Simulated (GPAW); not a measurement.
# C on a Si site in YSi2: the C K absorption edge, part 2 of 3

What would an atomic-resolution core-loss or X-ray measurement see at and around this defect? System: C on a Si site in YSi2.

GPAW 26.7.0; X-ray absorption from dipole matrix elements to empty bands, plane-wave PAW PBE.

So far. Step 3 (The field without a hole): The mesh shows no gap, so the system is treated as a metal and the core electron is put at the Fermi level (neutral cell).

**5. Spectrum with XCH, C atom 7**

The holes are 6.7 Å apart. In GPAW the data set carries the hole's charge, so charge=0 means a charged cell and charge=-1 a neutral one. The excited electron is kept in the cell, where it fills the lowest empty states and screens the hole. After the field has converged, empty bands are computed with the density fixed and the dipole matrix elements are summed.

The absorber has 3 Si at 1.96 Å (trigonal planar; the defect atom itself).

File xas.py:

```python
import numpy as np
from ase import Atoms
from ase.parallel import parprint, paropen
from gpaw import GPAW, PW, FermiDirac, Mixer, MixerDif, setup_paths
from gpaw.test import gen
setup_paths.insert(0, '.')
gen('C', name='fch1s', xcname='PBE', corehole=(1, 0, 1), write_xml=True)
from gpaw.mpi import world
world.barrier()

atoms = Atoms('Y6CSi11',
    cell=[[5.775, -3.3341978, 0],
     [-5.775, -3.3341978, 0],
     [0, 0, -8.28]],
    scaled_positions=[[0.0000267, 0.0057276, 0.0016062],
     [0.6603068, 0.3258974, 0.0017265],
     [0.0001719, 0.0047744, 0.4987894],
     [0.3401212, 0.66574, 0.0018016],
     [0.6602891, 0.3258435, 0.49851],
     [0.3407235, 0.6658016, 0.498532],
     [0.9994842, 0.666964, 0.7499314],
     [0.6679795, 0.9996652, 0.7499681],
     [0.0001617, 0.665798, 0.2500445],
     [0.3329594, 0.3322425, 0.7500458],
     [0.6669435, 0.9992047, 0.2501696],
     [0.3333734, 0.3322461, 0.2500171],
     [0.7053476, 0.6652302, 0.7504897],
     [0.2949233, 0.9595859, 0.7504238],
     [0.666145, 0.6657109, 0.2501914],
     [0.0008659, 0.3737029, 0.7498592],
     [0.3340863, 0.9997397, 0.2500876],
     [0.0000957, 0.3318963, 0.2504415]],
    pbc=True)
atoms.calc = calc = GPAW(legacy_gpaw=True, mode=PW(400, force_complex_dtype=True), xc='PBE', setups={6: 'fch1s'},
    kpts={'size': (3, 3, 2), 'gamma': True}, occupations=FermiDirac(0.1),
    charge=-1, mixer=Mixer(0.1, 5, 50), maxiter=150,
    convergence={'density': 0.0001, 'eigenstates': 1e-6}, txt='scf.txt')
energy = atoms.get_potential_energy() + calc.get_reference_energy()
ef = calc.get_fermi_level()
out = dict(energy=energy, fermi=ef, forces=atoms.get_forces().tolist())
parprint(f'all-electron energy {energy:.4f} eV, Fermi level {ef:.4f} eV')
ev = np.array([[calc.get_eigenvalues(k, s) for k in range(len(calc.get_ibz_k_points()))] for s in range(calc.get_number_of_spins())])
out['homo'], out['lumo'], out['counts'] = ev[ev < ef].max(), ev[ev > ef].min(), sorted(set((ev < ef).sum((0, 2)).tolist()))
out['filled'] = (ev[:, 0] < ef).sum(1).tolist()

from ase.units import Ha
from gpaw.xas import dipole_matrix_elements
nb = int(calc.get_number_of_electrons() / 2) + 180
top, nb = nb, nb + 8 + nb // 12
nscf = calc.fixed_density(kpts={'size': (3, 3, 2), 'gamma': True}, nbands=nb,
    convergence={'bands': top, 'eigenstates': 5e-3}, maxiter=60, txt='nscf.txt')
cell = atoms.cell.array
ops = [cell.T @ U.T @ np.linalg.inv(cell.T) for U in nscf.wfs.kd.symmetry.op_scc]
E = np.arange(-6, 28, 0.1)
fwhm = np.interp(E, [4, 25], [0.9, 3.5])
Y, X, zero, highest = 0, 0, 1e9, 1e9
for spin in range(nscf.get_number_of_spins()):
    wfs = nscf.wfs
    mine = wfs.bd.get_slice()  # this rank's bands
    A = dipole_matrix_elements(wfs.setups[6])
    eps = np.zeros((wfs.kd.nibzkpts, nb))
    d = np.zeros((3, A.shape[1], wfs.kd.nibzkpts, nb), complex)
    for kpt in wfs.kpt_u:
        if kpt.s == spin and 6 in kpt.P_ani:
            eps[kpt.k, mine] = kpt.eps_n * Ha
            d[:, :, kpt.k, mine] = (kpt.weight * wfs.nspins / 2) ** 0.5 * np.inner(A, kpt.P_ani[6])
    world.sum(eps)
    world.sum(d)
    T = np.einsum('amkn,bmkn->abkn', d, d.conj()).real
    T = sum(np.einsum('ai,ijkn,bj->abkn', R, T, R) for R in ops) / len(ops)
    empty = eps > ef
    zero, highest = min(zero, eps[empty].min()), min(highest, eps[:, top - 1].min())
    lines = [(eps, T, empty)] if spin == 0 else lines + [(eps, T, empty)]
for eps, T, empty in lines:
    f = np.einsum('aakn->akn', T).reshape(3, -1)
    x = eps.ravel() - zero
    w = np.interp(x, E, fwhm) / 2.35482
    g = np.exp(-0.5 * ((E[:, None] - x) / w) ** 2) / (w * (2 * np.pi) ** 0.5)
    Y = Y + (f * empty.ravel()) @ g.T
    X = X + (f * ~empty.ravel()) @ g.T
out.update(E=E.round(2).tolist(), xas=Y.tolist(), xes=X.tolist(), zero=zero, valid=highest - zero, nk=len(eps), nb=nb)
for i in range(0, len(E), 10):
    parprint(f'{E[i]:7.2f}', *(f'{v:10.3e}' for v in Y[:, i]))
import json
with paropen('out.json', 'w') as f:
    json.dump(out, f)
```

Command:

```bash
$ OMP_NUM_THREADS=1 mpirun -n 4 gpaw python xas.py
```

Numbers of over 12 decimals in the logs are rounded to 6 here.

What it wrote:

```text
Input parameters:
  charge: -1
  convergence: {density: 0.0001,
                eigenstates: 1e-06}
  kpts: {gamma: True,
         size: (3, 3, 2)}
  maxiter: 150
  mixer: {backend: pulay,
          beta: 0.1,
          method: separate,
          nmaxold: 5,
          weight: 50}
  mode: {ecut: 400.0,
         force_complex_dtype: True,
         name: pw}
  occupations: {fixmagmom: False,
                name: fermi-dirac,
                width: 0.1}
  setups: {6: fch1s}
  xc: PBE

Initialize ...

[... PAW data sets ...]

Reference energy: -640021.346582  # eV

Spin-paired calculation

[... convergence settings ...]
Symmetries present (total): 1
  [... symmetry matrices ...]

18 k-points: 3 x 3 x 2 Monkhorst-Pack grid + [0.000000,0.000000,1/4]
10 k-points in the irreducible part of the Brillouin zone
       k-points in crystal coordinates                weights
   0:     0.00000000    0.00000000    0.00000000          1/18
   1:     0.00000000    0.00000000    0.50000000          1/18
   2:     0.00000000    0.33333333    0.00000000          2/18
   3:     0.00000000    0.33333333    0.50000000          2/18
   4:     0.33333333   -0.33333333    0.00000000          2/18
   5:     0.33333333   -0.33333333    0.50000000          2/18
   6:     0.33333333    0.00000000    0.00000000          2/18
   7:     0.33333333    0.00000000    0.50000000          2/18
   8:     0.33333333    0.33333333    0.00000000          2/18
   9:     0.33333333    0.33333333    0.50000000          2/18

Wave functions: Plane wave expansion
  Cutoff energy: 400.000 eV
  Number of coefficients (min, max): 5752, 5814
  Pulay-stress correction: 0.000000 eV/Ang^3 (de/decut=0.000000)
  Using FFTW library
  Wavefunction extrapolation:
    Improved wavefunction reuse through dual PAW basis

Occupation numbers: Fermi-Dirac:
  width: 0.1000  # eV

Eigensolver
   Davidson(niter=2)

Densities:
  Coarse grid: 32*32*40 grid
  Fine grid: 64*64*80 grid
  Total Charge: 0.000000

Density mixing:
  Method: separate
  Backend: pulay
  Linear mixing parameter: 0.1
  old densities: 5
  Width of damping distribution: 1.1
  Damping of long wavelength oscillations: 50

[... Hamiltonian set-up ...]
Number of atoms: 18
Number of atomic orbitals: 126
Number of bands in calculation: 73
Number of valence electrons: 115
Bands to converge: occupied

... initialized

Initializing position-dependent things.

Density initialized from atomic densities
Creating initial wave functions:
  73 bands from LCAO basis set

                    Y

             Y         Y
               Si
         Si        Si
        Si       Si Y
            Si
             Y         Y
              Si
                   Si
        Si
            Si    Si C

Atomic positions and initial magnetic moments

Positions:
   0 Y     -0.032923   -0.019186   -0.013299    ( 0.0000,  0.0000,  0.0000)
   1 Y      1.931214   -3.288200   -0.014295    ( 0.0000,  0.0000,  0.0000)
   2 Y     -0.026579   -0.016492   -4.129976    ( 0.0000,  0.0000,  0.0000)
   3 Y     -1.880449   -3.353740   -0.014917    ( 0.0000,  0.0000,  0.0000)
   4 Y      1.931423   -3.287961   -4.127663    ( 0.0000,  0.0000,  0.0000)
   5 Y     -1.877326   -3.355954   -4.127845    ( 0.0000,  0.0000,  0.0000)
   6 C      1.920304   -5.556268   -6.209432    ( 0.0000,  0.0000,  0.0000)
[...]
15 Si    -2.153134   -1.248886   -6.208834    ( 0.0000,  0.0000,  0.0000)
  16 Si    -3.844148   -4.447240   -2.070725    ( 0.0000,  0.0000,  0.0000)
  17 Si    -1.916148   -1.106927   -2.073656    ( 0.0000,  0.0000,  0.0000)

Unit cell:
           periodic     x           y           z      points  spacing
  1. axis:    yes    5.775000   -3.334198    0.000000    32     0.1805
  2. axis:    yes   -5.775000   -3.334198    0.000000    32     0.1805
  3. axis:    yes    0.000000    0.000000   -8.280000    40     0.2070

  Lengths:   6.668396   6.668396   8.280000
  Angles:   90.000000  90.000000 120.000000

Effective grid spacing dv^(1/3) = 0.1982

iter:   1  -139.971236
iter:   2  -122.633023   -0.48  -0.94
iter:   3  -119.311682   -1.15  -1.16
iter:   4  -118.431841   -1.43  -1.25
iter:   5  -118.418908   -1.55  -1.38
iter:   6  -118.539682   -1.71  -1.62
iter:   7  -118.529077   -2.36  -1.98
iter:   8  -118.478394   -2.80  -2.21
iter:   9  -118.476589c  -3.74  -2.61
iter:  10  -118.474053c  -3.88  -2.68
iter:  11  -118.473525c  -4.16  -3.00
iter:  12  -118.473555c  -4.63  -3.11
iter:  13  -118.473373c  -5.56  -3.19
iter:  14  -118.473247c  -5.70  -3.45
iter:  15  -118.473249c  -6.29c -3.66
iter:  16  -118.473281c  -6.67c -3.72
iter:  17  -118.473270c  -6.92c -4.06c

Converged after 17 iterations.

Dipole moment: (-3.586745, -2.010649, 2.290370) |e|*Ang

Energy contributions relative to reference atoms: (reference = -640021.346582)

Kinetic:       +138.260120
Potential:     -109.535923
External:        +0.000000
XC:            -145.631682
Entropy (-ST):   -0.231222
Local:           -1.450174
SIC:             +0.000000
--------------------------
Free energy:   -118.588881
Extrapolated:  -118.473270

Showing only first 2 kpts
 Kpt  Band  Eigenvalues  Occupancy
  0    55      8.51422    1.99628
  0    56      9.76162    0.00409
  0    57      9.77788    0.00348
  0    58      9.78578    0.00322

  1    55      9.18760    0.77893
  1    56      9.20871    0.68116
  1    57      9.30672    0.32472
[...]
Fermi level: 9.14264

No gap
No difference between direct/indirect transitions

Forces in eV/Ang:
  0 Y    -0.15239   -0.10062   -0.07164
  1 Y     0.01003    0.19873   -0.06909
  2 Y    -0.16943   -0.11174    0.07306
  3 Y     0.17636   -0.10251   -0.07133
  4 Y     0.00995    0.19960    0.06379
  5 Y     0.16571   -0.09283    0.07186
  6 C    -0.06189   -0.01449    0.00515
[...]
15 Si   -0.25904   -0.11865   -0.01255
 16 Si    0.01661   -0.13244   -0.00441
 17 Si    0.12814    0.05940    0.00071
Scalar-relativistic atomic PBE calculation for C (Carbon, Z=6)
Core hole in 1s state (1s occupation: 1.0)
300 radial gridpoints.
|------------------------------------------------|
|------------------------------------------------|
[... the atom generator's iteration count ...]

Energy contributions:
-------------------------
Kinetic:      +26.485384
XC:            -3.485579
Potential:    -49.578981
-------------------------
Total:        -26.579177

state      eigenvalue         ekin         rmax
-----------------------------------------------
1s^1.0 :   -12.360196    17.354082        0.168
2s^2.0 :    -1.099219     2.380344        1.061
2p^2.0 :    -0.784094     2.185307        0.924
-----------------------------------------------
(units: Bohr and Hartree)

Generating PAW setup
Kinetic energy of the core from tauc = 17.362309
Cutoffs:
rc(s)=1.200
rc(p)=1.200
rc(d)=1.200
rc(vbar)=1.080
rc(comp)=1.200
rc(nct)=1.200

Kinetic energy of the core states: 17.354082
Charge: 1.0
Core electrons: 1.0
Valence electrons: 4.0
Pseudo-core charge: 0.009353
Shape function alpha=6.944
Pseudo-electron charge 3.959458
state    eigenvalue         norm
--------------------------------
2s(2) :    -1.099219     1.082315
*s    :    -0.099219
2p(2) :    -0.784094     0.892738
*p    :     0.215906
*d    :     0.000000
--------------------------------

Diagonalizing with gridspacing h=0.050

state   all-electron     PAW
-------------------------------
2s:      -1.099219    -1.100079
2p:      -0.784094    -0.785584
*d:                   -0.070724
*f:                   -0.014625
-------------------------------
all-electron energy -640139.8199 eV, Fermi level 9.1426 eV
[...]
25.00  1.176e-04  1.170e-04  1.016e-04
  26.00  1.017e-04  1.011e-04  1.068e-04
  27.00  1.018e-04  1.011e-04  1.188e-04
```

The job ended after 2.4 min (4 MPI ranks of Arm Neoverse V1, shared host; peak memory 0.4 GiB; 9.4 min of CPU time).

The C K spectrum, C atom 7, excited-electron core hole (neutral cell) (energy from the lowest empty level; intensity scaled to a mean of 1 over the first 20 eV):

```csv
E (eV),isotropic,ε ∥ x,ε ∥ z
-2.0,0.00,0.00,0.00
-1.5,0.00,0.00,0.00
-1.0,0.01,0.02,0.01
-0.5,0.27,0.34,0.14
0.0,1.09,1.26,0.74
0.5,1.46,1.66,1.05
1.0,1.89,2.03,1.59
1.5,2.38,2.37,2.39
2.0,2.25,2.06,2.63
2.5,1.45,1.30,1.76
3.0,1.24,0.86,2.00
3.5,1.46,0.71,2.95
4.0,1.35,0.86,2.33
4.5,1.13,1.14,1.12
5.0,1.00,1.20,0.60
5.5,1.02,1.31,0.45
6.0,0.89,1.21,0.25
6.5,0.76,0.95,0.39
7.0,0.77,0.81,0.69
7.5,0.78,0.79,0.77
8.0,0.81,0.87,0.68
8.5,0.86,0.99,0.58
9.0,0.89,1.08,0.51
9.5,0.92,1.14,0.48
10.0,0.99,1.25,0.47
10.5,1.02,1.31,0.43
11.0,0.89,1.14,0.40
11.5,0.68,0.80,0.44
12.0,0.55,0.53,0.57
12.5,0.55,0.45,0.74
13.0,0.64,0.51,0.88
13.5,0.74,0.64,0.92
14.0,0.81,0.78,0.89
14.5,0.86,0.88,0.81
15.0,0.85,0.92,0.73
15.5,0.81,0.88,0.66
16.0,0.75,0.81,0.62
16.5,0.71,0.76,0.61
17.0,0.71,0.75,0.63
17.5,0.74,0.78,0.65
18.0,0.78,0.83,0.67
18.5,0.82,0.88,0.68
19.0,0.85,0.94,0.69
19.5,0.88,0.98,0.69
20.0,0.90,1.00,0.68
20.5,0.89,0.99,0.67
21.0,0.85,0.95,0.65
21.5,0.79,0.89,0.61
22.0,0.73,0.82,0.57
22.5,0.67,0.75,0.52
23.0,0.61,0.68,0.48
23.5,0.56,0.62,0.44
24.0,0.51,0.56,0.41
24.5,0.47,0.51,0.40
25.0,0.43,0.46,0.39
25.5,0.41,0.42,0.40
```

Main maxima below 24 eV (height): 1.7 eV (2.42), 3.5 eV (1.46), 10.4 eV (1.02), 14.7 eV (0.86) and 20.0 eV (0.90). A K edge sees empty p states on the absorber.

The total-energy difference is 289.81 eV. One term is added: -6.71 eV, since the hole is spin-paired here and a spin-polarised one costs that much less in the free atom (computed apart). The photon energy is then 283.11 eV. The functional leaves an error of a few eV in such absolute values.

**6. Cell without a hole, the energy reference**

The absorbing element, whose data set is made anew, changes for the next run, so it gets a reference energy of its own.

File scf.py:

```python
import numpy as np
from ase import Atoms
from ase.parallel import parprint, paropen
from gpaw import GPAW, PW, FermiDirac, Mixer, MixerDif, setup_paths
from gpaw.test import gen
setup_paths.insert(0, '.')
gen('Si', name='nch1s', xcname='PBE', corehole=(1, 0, 0), write_xml=True)
from gpaw.mpi import world
world.barrier()

atoms = Atoms('Y6CSi11',
    cell=[[5.775, -3.3341978, 0],
     [-5.775, -3.3341978, 0],
     [0, 0, -8.28]],
    scaled_positions=[[0.0000267, 0.0057276, 0.0016062],
     [0.6603068, 0.3258974, 0.0017265],
     [0.0001719, 0.0047744, 0.4987894],
     [0.3401212, 0.66574, 0.0018016],
     [0.6602891, 0.3258435, 0.49851],
     [0.3407235, 0.6658016, 0.498532],
     [0.9994842, 0.666964, 0.7499314],
     [0.6679795, 0.9996652, 0.7499681],
     [0.0001617, 0.665798, 0.2500445],
     [0.3329594, 0.3322425, 0.7500458],
     [0.6669435, 0.9992047, 0.2501696],
     [0.3333734, 0.3322461, 0.2500171],
     [0.7053476, 0.6652302, 0.7504897],
     [0.2949233, 0.9595859, 0.7504238],
     [0.666145, 0.6657109, 0.2501914],
     [0.0008659, 0.3737029, 0.7498592],
     [0.3340863, 0.9997397, 0.2500876],
     [0.0000957, 0.3318963, 0.2504415]],
    pbc=True)
atoms.calc = calc = GPAW(legacy_gpaw=True, mode=PW(400, force_complex_dtype=True), xc='PBE', setups={13: 'nch1s'},
    kpts={'size': (3, 3, 2), 'gamma': True}, occupations=FermiDirac(0.1),
    charge=0, mixer=Mixer(0.1, 5, 50), maxiter=150,
    convergence={'density': 0.0001, 'eigenstates': 1e-6}, txt='scf.txt')
energy = atoms.get_potential_energy() + calc.get_reference_energy()
ef = calc.get_fermi_level()
out = dict(energy=energy, fermi=ef, forces=atoms.get_forces().tolist())
parprint(f'all-electron energy {energy:.4f} eV, Fermi level {ef:.4f} eV')
ev = np.array([[calc.get_eigenvalues(k, s) for k in range(len(calc.get_ibz_k_points()))] for s in range(calc.get_number_of_spins())])
out['homo'], out['lumo'], out['counts'] = ev[ev < ef].max(), ev[ev > ef].min(), sorted(set((ev < ef).sum((0, 2)).tolist()))
out['filled'] = (ev[:, 0] < ef).sum(1).tolist()
import json
with paropen('out.json', 'w') as f:
    json.dump(out, f)
```

Command:

```bash
$ OMP_NUM_THREADS=1 mpirun -n 4 gpaw python scf.py
```

What it wrote:

```text
Input parameters:
  convergence: {density: 0.0001,
                eigenstates: 1e-06}
  kpts: {gamma: True,
         size: (3, 3, 2)}
  maxiter: 150
  mixer: {backend: pulay,
          beta: 0.1,
          method: separate,
          nmaxold: 5,
          weight: 50}
  mode: {ecut: 400.0,
         force_complex_dtype: True,
         name: pw}
  occupations: {fixmagmom: False,
                name: fermi-dirac,
[...]
3s(2) :    -0.397334     1.109262
*s    :     0.602666
3p(2) :    -0.149969     1.005769
*p    :     0.850031
*d    :     0.000000
--------------------------------

Diagonalizing with gridspacing h=0.050

state   all-electron     PAW
-------------------------------
3s:      -0.397334    -0.397486
3p:      -0.149969    -0.150100
*d:                    0.031888
*f:                    0.068154
-------------------------------
all-electron energy -640429.6352 eV, Fermi level 9.0948 eV
[key lines of the parts left out:]
Converged after 16 iterations.
Dipole moment: (-3.522606, -1.946012, 2.310108) |e|*Ang
Free energy:   -104.058239
Fermi level: 9.09479
```

Elapsed: 39 s, on 4 MPI ranks; peak memory 0.28 GiB; 2.6 min of CPU time.

Reference energy: -640429.635 eV with the cores included.

(Part 2 of 3 ends here.)

[Banner, clock and machine lines of the logs are left out without a mark of their own.]

[Logs are printed without paths, hosts, clocks, repeated set-up lines and the standing remarks that a program may print on its own settings, such as how far it seeks lower states.]

[Hosts, paths, dates, database ids (printed as entryN), source tags and the programs' standing remarks are cut or masked in the printed files.]

[Lists of maxima count a maximum above −3 eV only where it reaches 4 % of the highest in the window and stands out from its surroundings by 2 % of it (1.5 % where it reaches 55 %); shoulders and weaker maxima are passed over, and of the rest the first, up to two pre-edge ones and the few strongest are named.]
